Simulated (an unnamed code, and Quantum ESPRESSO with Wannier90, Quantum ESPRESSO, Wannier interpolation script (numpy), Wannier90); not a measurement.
**CrO2 in the unnamed code and in Quantum ESPRESSO with Wannier90**

The same cell of CrO2 goes through two programs. Which numbers are robust?

Program: unnamed code, and Quantum ESPRESSO with Wannier90. Level of theory: PBE, plane waves, spinors with spin–orbit coupling; Wannier interpolation. Results are calculated unless marked as measured.

Most raw output is cut from this account.

### 1. Starting point

Symmetry: P4_2/mnm, No. 136, tetragonal system. Conventional cell: a = 4.421 Å, b = 4.421 Å, c = 2.917 Å, α = 90.00°, β = 90.00°, γ = 90.00°. Nearest to Cr lie 6 O at 1.88 to 1.92 Å. O has 3 Cr at 1.88 to 1.92 Å nearest. Farther neighbours and most contacts between anions are not listed.

The cell is taken from the Crystallography Open Database. 

### 2. The state with spin–orbit coupling, the unnamed code

Anomalous and spin Hall currents need spin–orbit coupling here, so the states are spinors from the start. The run fixes the density and the energy scale for the windows of the Wannier step. With the coupling on, the direction of the moments lowers the symmetry and decides which components may be finite. A path through the zone is solved too, as a test for the model.

Starting order: parallel moments, majority spin along (0.00, 0.00, 1.00).

input.yaml

```yaml
crystal:
  lattice:
    - [4.421, 0.0, 0.0]
    - [0.0, 4.421, 0.0]
    - [0.0, 0.0, 2.917]
  atoms:
    - { symbol: Cr, position: [0.0, 0.0, 0.0], spin: 3.0, spin_axis: [0.0, 0.0, 1.0] }
    - { symbol: Cr, position: [0.5, 0.5, 0.5], spin: 3.0, spin_axis: [0.0, 0.0, 1.0] }
    - { symbol: O, position: [0.301, 0.301, 0.0] }
    - { symbol: O, position: [0.199, 0.801, 0.5] }
    - { symbol: O, position: [0.699, 0.699, 0.0] }
    - { symbol: O, position: [0.801, 0.199, 0.5] }
kpoints:
  mp_grid: { grid: [4, 4, 6] }
  band_path:
    path:
      - [0.0, 0.0, 0.0]
      - [0.0, 0.5, 0.0]
      - [0.5, 0.5, 0.0]
      - [0.0, 0.0, 0.0]
      - [0.0, 0.0, 0.5]
      - [0.0, 0.5, 0.5]
    npoints: 15
scf:
  occupations: { method: fermi_dirac, width: 0.05 }
  n_extra_bands: 22
  max_iter: 120
  lower_state_search: "off"
hamiltonian:
  xc: pbe
  pseudopotentials: { kind: nc_fr }
magnetization:
  noncollinear: true
  spin_orbit: true
basis:
  ecutwfc: 900.0
output:
  write_bands: true
  eigenvalues: true
checkpoint:
  write: ck
```

Started as:

```bash
$ dft run input.yaml --threads 8 --pin off --max-ram 24576MiB --backend cpu --events-out ev --progress --plain --runs-dir out
```

Run time: 37 s. Hardware: 8 threads of Arm Neoverse V2, shared host; peak memory 1.9 GiB; 4.7 min of CPU time.

Read from the output:

- Fermi energy: 10.87 eV
- magnetization: 3.999 μB

The run ends ferromagnetic, in the typed pattern.

The cutoff lies under the one recommended for these potentials, to save time; total energies need not be converged at it.

### 3. Wannier functions

The dense sums are done on a tight-binding model made from this coarse mesh. The frozen window covers the Fermi energy, where the model has to be best; the outer window reaches high to give the trial orbitals states to project on.

Trial orbitals: Cr 4s, Cr 3d, O 2s and O 2p (56 spinor functions). The windows are counted from the Fermi energy of the run before: outer to 18.7 eV above it, frozen to 2.0 eV.

input.yaml, the sections that differ from step 2:

```yaml
kpoints:
  mp_grid: { grid: [4, 4, 6] }
checkpoint:
  read: ck
  post_process_only: true
output:
  wannier:
    kmesh: [3, 3, 4]
    projections:
      - { species: Cr, l: s, shell: 4 }
      - { species: Cr, l: d, shell: 3 }
      - { species: O, l: s, shell: 2 }
      - { species: O, l: p, shell: 2 }
    seedname: w
    disentanglement:
      window: [-9.08, 29.6]
      frozen_window: [-9.08, 12.87]
      conv_tol: 1.0e-07
      mix: 1.0
    minimise: true
    stability_check: false
    conv_tol: 1.0e-05
    max_iter: 1500
    write_tb: true
    ahc: { kmesh: [12, 12, 16], sigma_tolerance_s_per_cm: 25.0 }
# crystal, scf, hamiltonian, magnetization, basis: as in step 2
```

Elapsed: 89 s, on 8 threads; peak memory 2.1 GiB; 11 min of CPU time.

Numbers from this step:

| Quantity | Value |
| --- | --- |
| gauge-invariant spread | 29.64 Å² |
| total spread | 34.03 Å² |
| line searches of the spread | 112 |
| subspace iterations | 28 |

The run warns that some states missed the solver's threshold; the test on the path below shows whether that reached the model.

### 4. Sums over the zone

The Berry curvature peaks sharply where spin–orbit coupling splits states near the Fermi energy, so the sum is repeated on finer meshes, and a temperature smooths the occupation step.

A script picks the subspace from the projections, lowers the spread by a short descent, and takes spin and orbital operators from the orthonormalised projections. Pairs of states closer than 0.02 eV are damped in the spin and orbital sums (the key broadening serves the optics alone). Meshes are rounded to multiples of the Wannier mesh, and the results are averaged over the point group, which imposes its zeros and equalities. The tops of the windows are set anew from the energies on the Wannier mesh. Vectors are given as (σ_yz, σ_zx, σ_xy). The axis is that of the majority spin, which the programs print as a positive magnetization (up less down electrons); the magnetic moment of electrons points against their spin, so papers that count along it give the other sign.

berry.in

```
seed = w
model = projections
fermi_energy = 10.86637
temperature = 300
threads = 8
electrons = 36
moments = -0.000 0.000 1.931  0.000 -0.000 1.931  -0.000 -0.000 0.292  0.000 -0.000 0.292  0.000 0.000 0.292  -0.000 0.000 0.292
meshes = 24 24 32  48 48 64  75 75 100
reduce_mesh = true
outer_window = -9.08 29.24
frozen_window = -9.08 12.87
subspace_iterations = 15
spread_steps = 150
start = atomic
broadening = 0.1
plane = -0.5 -0.0 -0.5  1 0 0  0 0 1
plane_points = 61
node_window = 0.2
node_mesh = 10
tight_binding_limit = true
bands_file = bands.tsv
path = 0 0 0  0 0.5 0  0.5 0.5 0  0 0 0  0 0 0.5  0 0.5 0.5
check_window = 1.5
```

Started as:

```bash
$ python berry.py berry.in
```

It took 2.2 min on 8 threads; peak memory 0.6 GiB.

The model follows the run's bands within 1.5 eV of the Fermi energy to 3.5 meV r.m.s. and 18 meV at worst, inside the 50 and 400 meV that were set as limits.

On the meshes from coarse to fine the Hall conductivity along the spin axis at 300 K reads 23, 24 and 29 S/cm. The value is small, and the last step changes it by about 5.

On the meshes from coarse to fine the spin Hall component z:xy at 300 K reads -11, -11 and -11 (hbar/e) S/cm. The value is small.

T = 300 K, mesh [75, 75, 100]. The anomalous Hall conductivity, xy by shift of the Fermi energy, zero at the neutral filling:

```
shift of the Fermi energy (eV)  anomalous Hall conductivity, xy (S/cm)
                         -1.50                                    67.6
                         -1.40                                     9.4
                         -1.35                                     9.2
                         -1.25                                     5.8
                         -1.20                                   -15.9
                         -1.10                                   -68.9
                         -1.00                                   -30.6
                         -0.95                                   -79.2
                         -0.85                                    -254
                         -0.75                                    -182
                         -0.70                                     4.9
                         -0.60                                     430
                         -0.55                                     646
                         -0.45                                     536
                         -0.35                                     353
                         -0.30                                     362
                         -0.20                                     265
                         -0.10                                    61.3
                         -0.05                                    36.8
                          0.00                                    28.7
                          0.05                                    19.4
                          0.10                                    12.6
                          0.20                                    12.4
                          0.30                                    15.9
                          0.35                                    18.6
                          0.45                                      15
                          0.55                                     7.4
                          0.60                                     4.4
                          0.70                                    -1.2
                          0.75                                    -1.7
                          0.85                                     2.4
                          0.95                                     0.4
                          1.00                                     2.3
                          1.10                                    13.3
                          1.20                                    -0.5
                          1.25                                   -23.2
                          1.35                                   -42.1
                          1.40                                   -45.3
                          1.50                                   -61.4
```

T = 300 K, mesh [75, 75, 100]. Spin Hall conductivity, z:xy against shift of the Fermi energy, zero at the neutral filling:

```
shift of the Fermi energy (eV)  spin Hall conductivity, z:xy ((hbar/e) S/cm)
                         -1.50                                          12.2
                         -1.40                                           4.3
                         -1.35                                          -0.3
                         -1.25                                           0.7
                         -1.20                                           1.7
                         -1.10                                           0.6
                         -1.00                                           2.6
                         -0.95                                          17.2
                         -0.85                                          70.2
                         -0.75                                          66.4
                         -0.70                                           2.8
                         -0.60                                          -175
                         -0.55                                          -262
                         -0.45                                          -231
                         -0.35                                          -157
                         -0.30                                          -160
                         -0.20                                          -118
                         -0.10                                         -28.6
                         -0.05                                         -16.1
                          0.00                                         -10.9
                          0.05                                          -8.4
                          0.10                                            -7
                          0.20                                          -6.2
                          0.30                                          -6.7
                          0.35                                          -6.7
                          0.45                                          -5.2
                          0.55                                          -3.5
                          0.60                                          -3.4
                          0.70                                          -3.1
                          0.75                                          -2.7
                          0.85                                          -1.3
                          0.95                                          -0.5
                          1.00                                          -0.5
                          1.10                                          -1.5
                          1.20                                          -5.4
                          1.25                                            -8
                          1.35                                         -12.4
                          1.40                                         -13.3
                          1.50                                         -12.4
```

### 5. Self-consistent run, Quantum ESPRESSO

The second program starts from the same cell and the same pattern of moments (typed as fractions of the valence charge, somewhat larger).

Starting order: parallel moments, majority spin along (0.00, 0.00, 1.00).

scf.in

```
&control
  calculation = 'scf', prefix = 'w', outdir = './tmp', pseudo_dir = './pseudo'
/
&system
  ibrav = 0, nat = 6, ntyp = 2
  ecutwfc = 71
  occupations = 'smearing', smearing = 'fd', degauss = 0.003675
  nbnd = 75
  noncolin = .true., lspinorb = .true.
  starting_magnetization(1) = 0.321, angle1(1) = 0.0000, angle2(1) = 0.0000
/
&electrons
  conv_thr = 1e-09, mixing_beta = 0.4, mixing_mode = 'plain', electron_maxstep = 100
/
CELL_PARAMETERS angstrom
 4.42100000 0.00000000 0.00000000
 0.00000000 4.42100000 0.00000000
 0.00000000 0.00000000 2.91700000
ATOMIC_SPECIES
 Cr 1.0 Cr.upf
 O 1.0 O.upf
ATOMIC_POSITIONS crystal
 Cr 0.00000000 0.00000000 0.00000000
 Cr 0.50000000 0.50000000 0.50000000
 O 0.30100000 0.30100000 0.00000000
 O 0.19900000 0.80100000 0.50000000
 O 0.69900000 0.69900000 0.00000000
 O 0.80100000 0.19900000 0.50000000
K_POINTS automatic
 4 4 6 0 0 0
```

Started as:

```bash
$ OMP_NUM_THREADS=1 mpirun -n 8 pw.x -nk 8 -in scf.in > scf.out
```

Read from the output:

```
Fermi energy           : 10.86 eV
magnetization          : 0, 0, 4 μB
absolute magnetization : 4.76 μB
```

The run ends ferromagnetic, in the typed pattern.

### 6. States on the Wannier mesh

This interface needs every point of a uniform mesh, without symmetry, and many empty states for the outer window.

nscf.in

```
&control
  calculation = 'nscf', prefix = 'w', outdir = './tmp', pseudo_dir = './pseudo', verbosity = 'low'
/
&system
  ibrav = 0, nat = 6, ntyp = 2
  ecutwfc = 71
  occupations = 'smearing', smearing = 'fd', degauss = 0.003675
  nbnd = 102
  noncolin = .true., lspinorb = .true.
  starting_magnetization(1) = 0.321, angle1(1) = 0.0000, angle2(1) = 0.0000
  nosym = .true., noinv = .true.
/
&electrons
  conv_thr = 1e-09, mixing_beta = 0.4, mixing_mode = 'plain', electron_maxstep = 100, diago_full_acc = .true.
/
CELL_PARAMETERS angstrom
 4.42100000 0.00000000 0.00000000
 0.00000000 4.42100000 0.00000000
 0.00000000 0.00000000 2.91700000
ATOMIC_SPECIES
 Cr 1.0 Cr.upf
 O 1.0 O.upf
ATOMIC_POSITIONS crystal
 Cr 0.00000000 0.00000000 0.00000000
 Cr 0.50000000 0.50000000 0.50000000
 O 0.30100000 0.30100000 0.00000000
 O 0.19900000 0.80100000 0.50000000
 O 0.69900000 0.69900000 0.00000000
 O 0.80100000 0.19900000 0.50000000
K_POINTS crystal
36
 0.0000000000 0.0000000000 0.0000000000 0.02777778
 0.0000000000 0.0000000000 0.2500000000 0.02777778
 0.0000000000 0.0000000000 0.5000000000 0.02777778
 ... (the rest of the uniform mesh)
```

Started as:

```bash
$ OMP_NUM_THREADS=1 mpirun -n 8 pw.x -nk 8 -in nscf.in > nscf.out
```

### 7. Overlaps, projections and spin matrices

Overlaps between neighbouring points give spreads and the position operator; the spin matrices serve the spin current.

pw2wan.in

```
&inputpp
  outdir = './tmp', prefix = 'w', seedname = 'w'
  write_mmn = .true., write_amn = .true., write_spn = .true., spn_formatted = .true.
/
```

Started as:

```bash
$ OMP_NUM_THREADS=1 mpirun -n 8 pw2wannier90.x -in pw2wan.in > pw2wannier90.out
```

### 8. Wannier90

The subspace is chosen for smoothness across the zone with the frozen states kept; with no localisation steps the functions are the projections of the trial orbitals on that subspace.

w.win

```
num_wann = 56
num_bands = 86
exclude_bands = 1-16
dis_win_max = 36.06
dis_froz_max = 12.86
dis_num_iter = 40
dis_conv_tol = 1e-7
dis_mix_ratio = 0.8
num_iter = 0
conv_tol = 1e-6
conv_window = 4
num_print_cycles = 50
guiding_centres = true
spinors = true
spn_formatted = true
write_u_matrices = true
begin projections
f=0.000000,0.000000,0.000000:s;d
f=0.500000,0.500000,0.500000:s;d
f=0.301000,0.301000,0.000000:s;p
f=0.199000,0.801000,0.500000:s;p
f=0.699000,0.699000,0.000000:s;p
f=0.801000,0.199000,0.500000:s;p
end projections
begin unit_cell_cart
ang
 4.42100000 0.00000000 0.00000000
 0.00000000 4.42100000 0.00000000
 0.00000000 0.00000000 2.91700000
end unit_cell_cart
begin atoms_frac
Cr 0.00000000 0.00000000 0.00000000
Cr 0.50000000 0.50000000 0.50000000
O 0.30100000 0.30100000 0.00000000
O 0.19900000 0.80100000 0.50000000
O 0.69900000 0.69900000 0.00000000
O 0.80100000 0.19900000 0.50000000
end atoms_frac
mp_grid = 3 3 4
begin kpoints
 0.0000000000 0.0000000000 0.0000000000
 0.0000000000 0.0000000000 0.2500000000
 0.0000000000 0.0000000000 0.5000000000
 ... (the rest of the uniform mesh)
end kpoints
```

Started as:

```bash
$ OMP_NUM_THREADS=1 mpirun -n 8 wannier90.x w > wannier90.out
```

Numbers from this step:

- gauge-invariant spread: 28.64 Å²
- diagonal spread: 0.001562 Å²
- off-diagonal spread: 8.998 Å²
- total spread: 37.64 Å²

Interpolated by postw90 (geninterp) along a path through the zone, the model misses the run's bands near the Fermi energy by 2.3 meV r.m.s. (20 meV at most).

[end of part 1 of 2]

[Logs and program files are shortened in this print: banners, set-up blocks, solver, clock and traceback lines can be left out without a mark of their own.]

[Logs are printed without paths, hosts, clocks, repeated set-up lines and the standing remarks that a program may print on its own settings, such as how far it seeks lower states.]

[Hosts, paths, dates, database ids (printed as entryN), source tags and the programs' standing remarks are cut or masked in the printed files.]

[Where a cell is said to come from a database of computed structures, the database is the Materials Project.]

[Lattice constants of own cells that a recipe calls measured were typed without a cited source.]

[This study's Quantum ESPRESSO runs used version 7.5.]
